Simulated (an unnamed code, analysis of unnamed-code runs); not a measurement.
# Moving an added hole between O sites in Li5SbO5 (C2/m)

Aim: the energy barrier that a trapped hole meets when it moves from one O atom to another one nearby in Li5SbO5 (C2/m). The model is a cell of 88 host atoms.

Program: the unnamed code. Level of theory: plane-wave PAW DFT, PBEsol+U; relaxation of all atoms of a supercell at fixed charge in a uniform background; PAW set soft_1. Results are calculated unless marked as measured.

## Step 1: The starting structure

The cell holds 88 atoms: 40 Li, 8 Sb and 40 O. Cell: a = 10.475 Å, b = 10.475 Å, c = 11.598 Å, α = 107.4°, β = 107.4°, γ = 45.2°. It derives from Li5SbO5 (space group C2/m). Nearest the centre at fractional (0.576, 0.576, 0.286): Li67 at 1.25 Å, Li68 at 1.39 Å, O73 at 1.49 Å, O76 at 1.49 Å, Li25 at 2.57 Å, Li47 at 2.57 Å, Li49 at 2.58 Å, Li27 at 2.58 Å.

Hubbard terms: O p 7.0 eV. They were chosen, not fitted, to curb self-interaction in the shells named, the trial site's among them. The two sites are O73 and O76. The cell's shortest repeat is 8.1 Å.

## Step 2: The cell without the carrier

The neutral cell is relaxed first, from small random displacements, so that bond lengths and moments with the carrier can be set beside those of a relaxed cell without it.

neutral.relax/input.yaml reads:

```yaml
crystal:
  lattice:
    - [9.66988328, -4.02806363, -0.00432597]
    - [9.66988328, 4.02806363, -0.00432597]
    - [-3.76088985, 0.0, 10.97124314]
  atoms:
    - { symbol: Li, position: [0.144155, 0.144155, 0.328552] }
    - { symbol: Li, position: [0.0, 0.0, 0.25] }
    - { symbol: Li, position: [0.344286, 0.344286, 0.430021] }
    - { symbol: Li, position: [0.155714, 0.155714, 0.069979] }
    - { symbol: Li, position: [0.355845, 0.355845, 0.171448] }
    - { symbol: Sb, position: [0.0, 0.0, 0.0] }
    - { symbol: O, position: [0.072526, 0.072526, 0.412908] }
    - { symbol: O, position: [0.25, 0.25, 0.0] }
    - { symbol: O, position: [0.421046, 0.421046, 0.340732] }
    - { symbol: O, position: [0.078954, 0.078954, 0.159268] }
    - { symbol: O, position: [0.427474, 0.427474, 0.087092] }
    - { symbol: Li, position: [0.144155, 0.144155, 0.828552] }
    - { symbol: Li, position: [0.0, 0.0, 0.75] }
    - { symbol: Li, position: [0.344286, 0.344286, 0.930021] }
    - { symbol: Li, position: [0.155714, 0.155714, 0.569979] }
    - { symbol: Li, position: [0.355845, 0.355845, 0.671448] }
    - { symbol: Sb, position: [0.0, 0.0, 0.5] }
    - { symbol: O, position: [0.072526, 0.072526, 0.912908] }
    - { symbol: O, position: [0.25, 0.25, 0.5] }
    - { symbol: O, position: [0.421046, 0.421046, 0.840732] }
    - { symbol: O, position: [0.078954, 0.078954, 0.659268] }
    - { symbol: O, position: [0.427474, 0.427474, 0.587092] }
    - { symbol: Li, position: [0.144155, 0.644155, 0.328552] }
    - { symbol: Li, position: [0.0, 0.5, 0.25] }
    - { symbol: Li, position: [0.344286, 0.844286, 0.430021] }
    - { symbol: Li, position: [0.155714, 0.655714, 0.069979] }
    - { symbol: Li, position: [0.355845, 0.855845, 0.171448] }
    - { symbol: Sb, position: [0.0, 0.5, 0.0] }
    - { symbol: O, position: [0.072526, 0.572526, 0.412908] }
    - { symbol: O, position: [0.25, 0.75, 0.0] }
    - { symbol: O, position: [0.421046, 0.921046, 0.340732] }
    - { symbol: O, position: [0.078954, 0.578954, 0.159268] }
    - { symbol: O, position: [0.427474, 0.927474, 0.087092] }
    - { symbol: Li, position: [0.144155, 0.644155, 0.828552] }
    - { symbol: Li, position: [0.0, 0.5, 0.75] }
    - { symbol: Li, position: [0.344286, 0.844286, 0.930021] }
    - { symbol: Li, position: [0.155714, 0.655714, 0.569979] }
    - { symbol: Li, position: [0.355845, 0.855845, 0.671448] }
    - { symbol: Sb, position: [0.0, 0.5, 0.5] }
    - { symbol: O, position: [0.072526, 0.572526, 0.912908] }
    - { symbol: O, position: [0.25, 0.75, 0.5] }
    - { symbol: O, position: [0.421046, 0.921046, 0.840732] }
    - { symbol: O, position: [0.078954, 0.578954, 0.659268] }
    - { symbol: O, position: [0.427474, 0.927474, 0.587092] }
    - { symbol: Li, position: [0.644155, 0.144155, 0.328552] }
    - { symbol: Li, position: [0.5, 0.0, 0.25] }
    - { symbol: Li, position: [0.844286, 0.344286, 0.430021] }
    - { symbol: Li, position: [0.655714, 0.155714, 0.069979] }
    - { symbol: Li, position: [0.855845, 0.355845, 0.171448] }
    - { symbol: Sb, position: [0.5, 0.0, 0.0] }
    - { symbol: O, position: [0.572526, 0.072526, 0.412908] }
    - { symbol: O, position: [0.75, 0.25, 0.0] }
    - { symbol: O, position: [0.921046, 0.421046, 0.340732] }
    - { symbol: O, position: [0.578954, 0.078954, 0.159268] }
    - { symbol: O, position: [0.927474, 0.427474, 0.087092] }
    - { symbol: Li, position: [0.644155, 0.144155, 0.828552] }
    - { symbol: Li, position: [0.5, 0.0, 0.75] }
    - { symbol: Li, position: [0.844286, 0.344286, 0.930021] }
    - { symbol: Li, position: [0.655714, 0.155714, 0.569979] }
    - { symbol: Li, position: [0.855845, 0.355845, 0.671448] }
    - { symbol: Sb, position: [0.5, 0.0, 0.5] }
    - { symbol: O, position: [0.572526, 0.072526, 0.912908] }
    - { symbol: O, position: [0.75, 0.25, 0.5] }
    - { symbol: O, position: [0.921046, 0.421046, 0.840732] }
    - { symbol: O, position: [0.578954, 0.078954, 0.659268] }
    - { symbol: O, position: [0.927474, 0.427474, 0.587092] }
    - { symbol: Li, position: [0.644155, 0.644155, 0.328552] }
    - { symbol: Li, position: [0.5, 0.5, 0.25] }
    - { symbol: Li, position: [0.844286, 0.844286, 0.430021] }
    - { symbol: Li, position: [0.655714, 0.655714, 0.069979] }
    - { symbol: Li, position: [0.855845, 0.855845, 0.171448] }
    - { symbol: Sb, position: [0.5, 0.5, 0.0] }
    - { symbol: O, position: [0.572526, 0.572526, 0.412908] }
    - { symbol: O, position: [0.75, 0.75, 0.0] }
    - { symbol: O, position: [0.921046, 0.921046, 0.340732] }
    - { symbol: O, position: [0.578954, 0.578954, 0.159268] }
    - { symbol: O, position: [0.927474, 0.927474, 0.087092] }
    - { symbol: Li, position: [0.644155, 0.644155, 0.828552] }
    - { symbol: Li, position: [0.5, 0.5, 0.75] }
    - { symbol: Li, position: [0.844286, 0.844286, 0.930021] }
    - { symbol: Li, position: [0.655714, 0.655714, 0.569979] }
    - { symbol: Li, position: [0.855845, 0.855845, 0.671448] }
    - { symbol: Sb, position: [0.5, 0.5, 0.5] }
    - { symbol: O, position: [0.572526, 0.572526, 0.912908] }
    - { symbol: O, position: [0.75, 0.75, 0.5] }
    - { symbol: O, position: [0.921046, 0.921046, 0.840732] }
    - { symbol: O, position: [0.578954, 0.578954, 0.659268] }
    - { symbol: O, position: [0.927474, 0.927474, 0.587092] }
basis:
  ecutwfc: 420
  xc_grid: 2
hamiltonian:
  xc: pbesol
  hubbard:
    sites: [{ species: O, l: p, u_eff: 7.0 }]
    projectors: ortho-atomic
  pseudopotentials: { kind: paw, paw: { folder: soft_1 }, xc_functional: pbe }
kpoints:
  mp_grid: { grid: [1, 1, 1] }
scf:
  occupations: { method: fermi_dirac, width: 0.01 }
  max_iter: 120
  lower_state_search: "off"
output:
  forces: true
relax:
  f_tol: 0.02
  max_steps: 70
  random_displacement: { amplitude: 0.04, seed: 5163 }
checkpoint:
  write: "../neutral.relax.run"
  compress: false
  write_wavefunctions: true
  write_every: 100000
```

Command:

```sh
$ dft run input.yaml --threads 8 --pin off --max-ram 18841MiB --backend cpu --events-out ev --progress --plain --runs-dir out
```

Numbers of over 12 decimals in the logs are rounded to 6 here.

The program printed:

```text
[... repeated set-up lines and file paths are left out, and long positions are rounded to six places ...]
Engine: dft, aarch64-unknown-linux-gnu
Pseudopotentials: kind: paw
Pseudopotential: Li, paw, valence charge 3, recommended cutoff 420 eV (normal), soft_1/Li.paw
Pseudopotential: Sb, paw, valence charge 15, recommended cutoff 420 eV (normal), soft_1/Sb.paw
Pseudopotential: O, paw, valence charge 6, recommended cutoff 420 eV (normal), soft_1/O.paw
Functional definition: PBEsol
  exchange = pbesol_x
  correlation = pbesol_c
Crystal: 88 atoms, lattice volume = 854.549 Å³
Basis set: ecut = 420 eV, 16727 PW (Γ), exchange–correlation on 144×144×160 points (8 copies of the dense FFT grid, shifted against one another)
Bands: 328, of which v1, the nominal top of the filled ones, is band 240 counted from 1 (239 counted from 0)
Symmetry: 1 space group operations
k-points: 1
Non-local potential: Li, projectors of the file, l = 0: 3, l = 1: 2, l = 2: 1
Non-local potential: Sb, projectors of the file, l = 0: 2, l = 1: 2, l = 2: 2, l = 3: 1
Non-local potential: O, projectors of the file, l = 0: 2, l = 1: 2, l = 2: 1
PAW form: soft (Blöchl's): semilocal exchange-correlation on the pseudo side does not see the compensation charge
PAW frozen core: Sb, regenerated for the run's functional, and the local potential with it (the file was generated under x = pbe(κ = 0.804, μ = 0.219515), c = pbe(β = 0.066725))
PAW frozen core: O, regenerated for the run's functional, and the local potential with it (the file was generated under x = pbe(κ = 0.804, μ = 0.219515), c = pbe(β = 0.066725))
[...]
[... 1 atom left out ...]
  atom  49  Li     0.00129213     0.00040293    -0.00067176
  [... 3 atoms left out ...]
  atom  53  O     -0.00139255    -0.00014806     0.00087173
  [... 13 atoms left out ...]
  atom  67  Li    -0.00025724     0.00001730    -0.00040678
  atom  68  Li    -0.00029806    -0.00081328    -0.00031026
  [... 4 atoms left out ...]
  atom  73  O      0.00281756    -0.00046851    -0.00170191
  [... 2 atoms left out ...]
  atom  76  O     -0.00019476    -0.00033123    -0.00014826
  [... 12 atoms left out ...]
  max |Σ_I F_I| component: 6.36e-5 eV/Å
--- Band table (eV) ---
  k-point 0: bands = ["-37.6843", "-37.6839", "-37.6837", "-37.6778", [... 320 left out ...] "17.3775", "17.3777", "17.3814", "17.4171"]
Occupation matrices written to <dir>
--- Relaxed structure (4 steps of the walk, 4 accepted, 0 SCFs on fresh bases) ---
  F+E_penalty+E_count = -81805.73042813 eV   max|allowed force component| = 2.818e-3 eV/Å
  atoms:
    - { symbol: Li, position: [0.139462, 0.140258, 0.325974] }
    - { symbol: Li, position: [-0.000319, 0.000136, 0.250226] }
[...]
- { symbol: Li, position: [0.345294, 0.846097, 0.432237] }
    [... 1 atom left out ...]
    - { symbol: Li, position: [0.359712, 0.860720, 0.174424] }
[...]
- { symbol: O, position: [0.421347, 0.922431, 0.344169] }
[...]
- { symbol: Li, position: [0.845297, 0.346076, 0.432075] }
    [... 1 atom left out ...]
    - { symbol: Li, position: [0.859662, 0.360420, 0.174172] }
[...]
- { symbol: O, position: [0.921622, 0.422149, 0.344086] }
    [... 13 atoms left out ...]
    - { symbol: Li, position: [0.639499, 0.640408, 0.326091] }
    - { symbol: Li, position: [0.499490, 0.500603, 0.250167] }
    [... 4 atoms left out ...]
    - { symbol: O, position: [0.570912, 0.571588, 0.414154] }
    [... 2 atoms left out ...]
    - { symbol: O, position: [0.577469, 0.578822, 0.156209] }
    [... 12 atoms left out ...]
[key lines of the parts left out:]
SCF converged after 6 iterations
Free energy (F): -81805.730428 eV
Fermi energy:    5.594366 eV
```

Run time: 16 s. Hardware: 8 threads of Arm Neoverse V2, shared host; peak memory 1.3 GiB; 1.9 min of CPU time.

The largest displacement from an ideal site is 0.080 Å.

(Continued in part 2 of 3.)

[Logs are printed without paths, hosts, clocks, repeated set-up lines and the standing remarks that a program may print on its own settings, such as how far it seeks lower states.]

[Hosts, paths, dates, database ids (printed as entryN), source tags and the programs' standing remarks are cut or masked in the printed files.]
